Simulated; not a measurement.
## Electron–phonon scattering in SrVO3 (Pm-3m)

Wanted: the electron–phonon coupling λ, α²F(ω) and the phonon-limited resistivity of SrVO3 (Pm-3m), on meshes from cheap to dear.

Program: an electronic-structure code. Level of theory: DFT PBE, scalar-relativistic, plane waves, PAW; PAW set soft_1. Results are calculated unless marked as measured.

**What experiment says.**

“Band-width control in a perovskite-type 3d1 correlated metal Ca1-xSrxVO3. I. Evolution of the electronic properties and effective mass” (1998, arxiv:cond-mat/9801073) reports for SrVO3, by heat-pulse calorimetry, fit of C/T against T^2 below 14 K (polycrystalline): Sommerfeld coefficient γ (electronic specific heat coefficient per mole formula unit, x=1) 8.182 mJ/(mol K²).

Most raw output is cut from this account.

### 1. The starting structure

It takes space group Pm-3m (No. 221, cubic). Conventional cell: a = 3.841 Å, b = 3.841 Å, c = 3.841 Å, α = 90.00°, β = 90.00°, γ = 90.00°. Nearest to Sr lie 12 O at 2.72 Å. Nearest to V lie 6 O at 1.92 Å. O has 2 V at 1.92 Å and 4 Sr at 2.72 Å nearest. Farther neighbours and most contacts between anions are not listed.

### 2. Relaxing cell and atoms

Lattice constant and positions set the bands and the force constants, so the cell is relaxed first.

The input, input.yaml:

```yaml
crystal:
  lattice:
    - [3.8409, 0.0, 0.0]
    - [0.0, 3.8409, 0.0]
    - [0.0, 0.0, 3.8409]
  atoms:
    - { symbol: Sr, position: [0.5, 0.5, 0.5] }
    - { symbol: V, position: [0.0, 0.0, 0.0], spin: 0.42 }
    - { symbol: O, position: [0.5, 0.0, 0.0] }
    - { symbol: O, position: [0.0, 0.5, 0.0] }
    - { symbol: O, position: [0.0, 0.0, 0.5] }
kpoints:
  mp_grid: { grid: [6, 6, 6] }
hamiltonian:
  xc: pbe
  pseudopotentials: { kind: paw, paw: { folder: soft_1 } }
scf:
  occupations: { method: gaussian, width: 0.1 }
output:
  forces: true
  stress: true
  eigenvalues: true
  populations: true
magnetization:
  spin_polarized: true
relax:
  adjacent_minimum: "off"
  f_tol: 0.005
  max_steps: 80
  cell: { stress_tol: 0.05 }
```

Run with:

```console
$ dft run input.yaml --threads 8 --pin off --max-ram 20480MiB --backend cpu --events-out ev --progress --plain --runs-dir out
```

It took 4.3 s on 8 threads of Arm Neoverse V2, shared host; peak memory 0.42 GiB.

The steps of the relaxation:

```
step  energy less that of the first step (eV)  largest force component (eV/Å)  pressure (GPa)  volume (Å³)
   1                                   0.0000                          0.0000            2.89        56.66
   2                                  -0.0054                          0.0000            0.52        57.36
   3                                  -0.0052                          0.0000            0.01        57.52
  4*                                  -0.0078                          0.0000            0.09        57.52
   5                                  -0.0078                          0.0000            0.00        57.55
  6*                                  -0.0079                          0.0000            0.00        57.55
```

Relaxation steps marked * repeat the geometry before them on a plane-wave basis chosen anew for their cell, so energy and pressure can jump there.

The run keeps the 48 symmetry operations that it works with, so distortions that break them were not tested.

```
conventional cell, symmetrised  before  after  change
                         a (Å)   3.841  3.861  +0.5 %
                         b (Å)   3.841  3.861  +0.5 %
                         c (Å)   3.841  3.861  +0.5 %
              volume (Å³/atom)   11.33  11.51  +1.6 %
```

The relaxed structure:

```xyz
5
Lattice="3.8608 0.0000 0.0000 0.0000 3.8608 0.0000 0.0000 0.0000 3.8608" Properties=species:S:1:pos:R:3 pbc="T T T"
Sr    1.9304    1.9304    1.9304
V     0.0000    0.0000    0.0000
O     1.9304    0.0000    0.0000
O     0.0000    1.9304    0.0000
O     0.0000    0.0000    1.9304
```

This step gave:

```
magnetization          : 0.4965 μB
absolute magnetization : 0.5322 μB
site moments           : 8.72e-4, 0.3840, -0.005070, -0.005070, -0.005070 μB
pressure               : 0.002708 GPa
volume per atom        : 11.51 Å³/atom
metallic on mesh       : yes
gap on the k-mesh      : 0 eV
```

The largest force is now zero by symmetry and the largest stress component 0.0027 GPa, small enough for phonons.

### 3. Electron–phonon run: q 2×2×2, k 4×4×4, scattering 8×8×8

The cheapest meshes give a first estimate and the cost of a run.

The input, input.yaml:

```yaml
crystal:
  lattice:
    - [3.8607585931, 0.0, 0.0]
    - [0.0, 3.8607585931, 0.0]
    - [0.0, 0.0, 3.8607585931]
  atoms:
    - { symbol: Sr, position: [0.5, 0.5, 0.5] }
    - { symbol: V, position: [0.0, 0.0, 0.0], spin: 0.42 }
    - { symbol: O, position: [0.5, 0.0, 0.0] }
    - { symbol: O, position: [0.0, 0.5, 0.0] }
    - { symbol: O, position: [0.0, 0.0, 0.5] }
kpoints:
  mp_grid: { grid: [4, 4, 4] }
hamiltonian:
  xc: pbe
  pseudopotentials: { kind: paw, paw: { folder: soft_1 } }
scf:
  occupations: { method: gaussian, width: 0.15 }
output:
  eigenvalues: true
  populations: true
magnetization:
  spin_polarized: true
phonons:
  method: dfpt
  qmesh: [2, 2, 2]
  temperatures: { t_max: 1000, t_step: 50 }
  qpath:
    path:
      - [[0.0, 0.0, 0.0], [0.0, 0.5, 0.0], [0.5, 0.5, 0.0], [0.0, 0.0, 0.0], [0.5, 0.5, 0.5], [0.0, 0.5, 0.0]]
      - [[0.5, 0.5, 0.5], [0.5, 0.5, 0.0]]
    npoints: 10
  electrical_resistivity:
    mesh: [8, 8, 8]
    temperatures: [20.0, 50.0, 80.0, 100.0, 150.0, 200.0, 273.0, 300.0, 400.0, 500.0, 600.0, 800.0]
  electron_occupations: "off"
```

Elapsed: 43 s, on 8 threads; peak memory 1.2 GiB.

Numbers from this step:

```
magnetization                                                                  : 0.6250 μB
absolute magnetization                                                         : 0.6438 μB
site moments                                                                   : -4.39e-4, 0.4648, 0.007950, 0.007950, 0.007950 μB
zero point energy                                                              : 0.2890 eV/cell
share of imaginary modes in the plain interpolation between solved wavevectors : 0
highest frequency, solved or plainly interpolated                              : 657.9 cm⁻¹
Debye temperature (second moment)                                              : 643 K
resistivity at 300 K                                                           : 30.11 μΩ cm
resistivity times mean free path                                               : 13.49, 13.49, 13.49 × 10⁻¹⁶ Ω m² (xx, yy, zz)
coupling constant λ, spin up                                                   : 0.4556
coupling constant λ, spin down                                                 : 0.3241
log mean phonon energy ħω_log, spin up                                         : 36.8 meV
log mean phonon energy ħω_log, spin down                                       : 24.58 meV
density of states at the Fermi level, spin up                                  : 1.193 states/eV a spin and cell
density of states at the Fermi level, spin down                                : 0.6889 states/eV a spin and cell
transport coupling constant λ_tr, spin up                                      : 0.5589, 0.5589, 0.5589 (xx, yy, zz)
```

Resistivity, by row:

```
T (K)  ρ_xx (μΩ cm)      ρ_yy      ρ_zz  ρ by Ziman's lowest order, mean  ρ by relaxation times, mean  within 2 % of the coarser mesh
   20      0.009727  0.009727  0.009727                          0.02412                      0.01276                              no
   50        0.6354    0.6354    0.6354                           0.8932                       0.5691                              no
   80         2.309     2.309     2.309                            2.742                        1.907                              no
  100         3.856     3.856     3.856                            4.459                        3.177                              no
  150         9.104     9.104     9.104                            10.13                        7.551                              no
  200         15.71     15.71     15.71                            16.87                        12.99                              no
  273          26.2      26.2      26.2                            27.16                        21.51                              no
  300         30.11     30.11     30.11                            30.97                        24.66                              no
  400         44.27     44.27     44.27                            44.87                        36.13                              no
  500         57.94     57.94     57.94                            58.46                        47.24                              no
  600         71.24     71.24     71.24                            71.83                         58.1                              no
  800         97.26     97.26     97.26                            98.32                         79.5                              no
```

By its own test the run is not converged in the mesh. λ = 0.407 and 30.1 μΩ cm at 300 K. The run's own test puts 9 % between its two finest meshes on the component of the resistivity at 300 K that moves most, so it is not converged. By the run's own test λ of one spin channel moves by 47 % between its two finest scattering meshes.

### 4. Coupling and resistivity: q 2×2×2, k 6×6×6, scattering 8×8×8

The next rung changes the k mesh of the density and its response.

input.yaml: that of step 3 with these lines changed.

```diff
@@ -12,3 +12,3 @@
 kpoints:
-  mp_grid: { grid: [4, 4, 4] }
+  mp_grid: { grid: [6, 6, 6] }
 hamiltonian:
@@ -35,2 +35 @@
     temperatures: [20.0, 50.0, 80.0, 100.0, 150.0, 200.0, 273.0, 300.0, 400.0, 500.0, 600.0, 800.0]
-  electron_occupations: "off"
```

The mesh is denser.

Wall time 81 s (8 threads); peak memory 0.94 GiB; 9.4 min of CPU time.

This step gave:

| Property | Result |
| --- | --- |
| magnetization | 0.4624 μB |
| absolute magnetization | 0.4956 μB |
| site moments | 8.77e-4, 0.3574, -0.004724, -0.004724, -0.004724 μB |
| zero point energy | 0.2898 eV/cell |
| highest frequency, solved or plainly interpolated | 688.3 cm⁻¹ |
| Debye temperature (second moment) | 644 K |
| resistivity at 300 K | 49.18 μΩ cm |
| resistivity times mean free path | 13.81, 13.81, 13.81 × 10⁻¹⁶ Ω m² (xx, yy, zz) |
| coupling constant λ, spin up | 0.8575 |
| coupling constant λ, spin down | 0.7719 |
| log mean phonon energy ħω_log, spin up | 35.07 meV |
| log mean phonon energy ħω_log, spin down | 25.04 meV |
| density of states at the Fermi level, spin up | 1.149 states/eV a spin and cell |
| density of states at the Fermi level, spin down | 0.6636 states/eV a spin and cell |
| transport coupling constant λ_tr, spin up | 0.9436, 0.9436, 0.9436 (xx, yy, zz) |
| transport coupling constant λ_tr, spin down | 0.6785, 0.6785, 0.6785 (xx, yy, zz) |

One curve a spin channel. The Eliashberg function α²F by phonon energy:

```
phonon energy (meV)   α²F up  α²F tr up  α²F down  α²F tr down
                  5  0.00330     8.0e-4    0.0120      0.00640
                 10   0.0354     0.0150     0.109       0.0666
                 15    0.433      0.446     0.404        0.273
                 20   0.0217     0.0169    0.0518       0.0287
                 25   0.0662     0.0696     0.281        0.288
                 30   0.0818      0.109     0.258        0.359
                 35    0.100      0.129    0.0902        0.148
                 40    0.133      0.116    0.0830       0.0705
                 45    0.254      0.270     0.115        0.129
                 50    0.348      0.245     0.209        0.200
                 55     1.07       1.38     0.294        0.205
                 60    0.317      0.487    0.0226       0.0348
                 65    0.161      0.135     0.211        0.102
                 70    0.402      0.488     0.257        0.376
                 75    0.238      0.360    0.0244       0.0427
                 80   0.0566     0.0885    7.6e-4      0.00141
                 85   1.2e-4     2.3e-4         0            0
```

Resistivity, by row:

```
T (K)  ρ_xx (μΩ cm)     ρ_yy     ρ_zz  ρ by Ziman's lowest order, mean  ρ by relaxation times, mean  within 2 % of the coarser mesh
   20       0.03124  0.03124  0.03124                          0.05074                       0.0526                              no
   50         1.243    1.243    1.243                            1.551                        1.485                              no
   80         3.972    3.972    3.972                             4.52                        4.431                              no
  100           6.4      6.4      6.4                            7.193                        6.975                              no
  150         14.64    14.64    14.64                            16.17                         15.5                              no
  200          25.3     25.3     25.3                            27.21                        26.38                              no
  273         42.66    42.66    42.66                            44.51                        43.84                              no
  300         49.18    49.18    49.18                            50.95                        50.37                              no
  400         72.82    72.82    72.82                            74.43                        74.07                              no
  500         95.51    95.51    95.51                            97.23                        96.88                              no
  600         117.5    117.5    117.5                            119.5                        119.1                              no
  800         160.4    160.4    160.4                            163.3                        162.6                              no
```

By its own test the run is not converged in the mesh. λ = 0.826 and 49.2 μΩ cm at 300 K, against 0.407 and 30.1 in the run with q 2×2×2, k 4×4×4, scattering 8×8×8 (+102.8 % and +63.3 %). By the run's own test λ of one spin channel moves by 37 % between its two finest scattering meshes.

[end of part 1 of 2]

[Logs are printed without paths, hosts, clocks, repeated set-up lines and the standing remarks that a program may print on its own settings, such as how far it seeks lower states.]

[Hosts, paths, dates, database ids (printed as entryN), source tags and the programs' standing remarks are cut or masked in the printed files.]
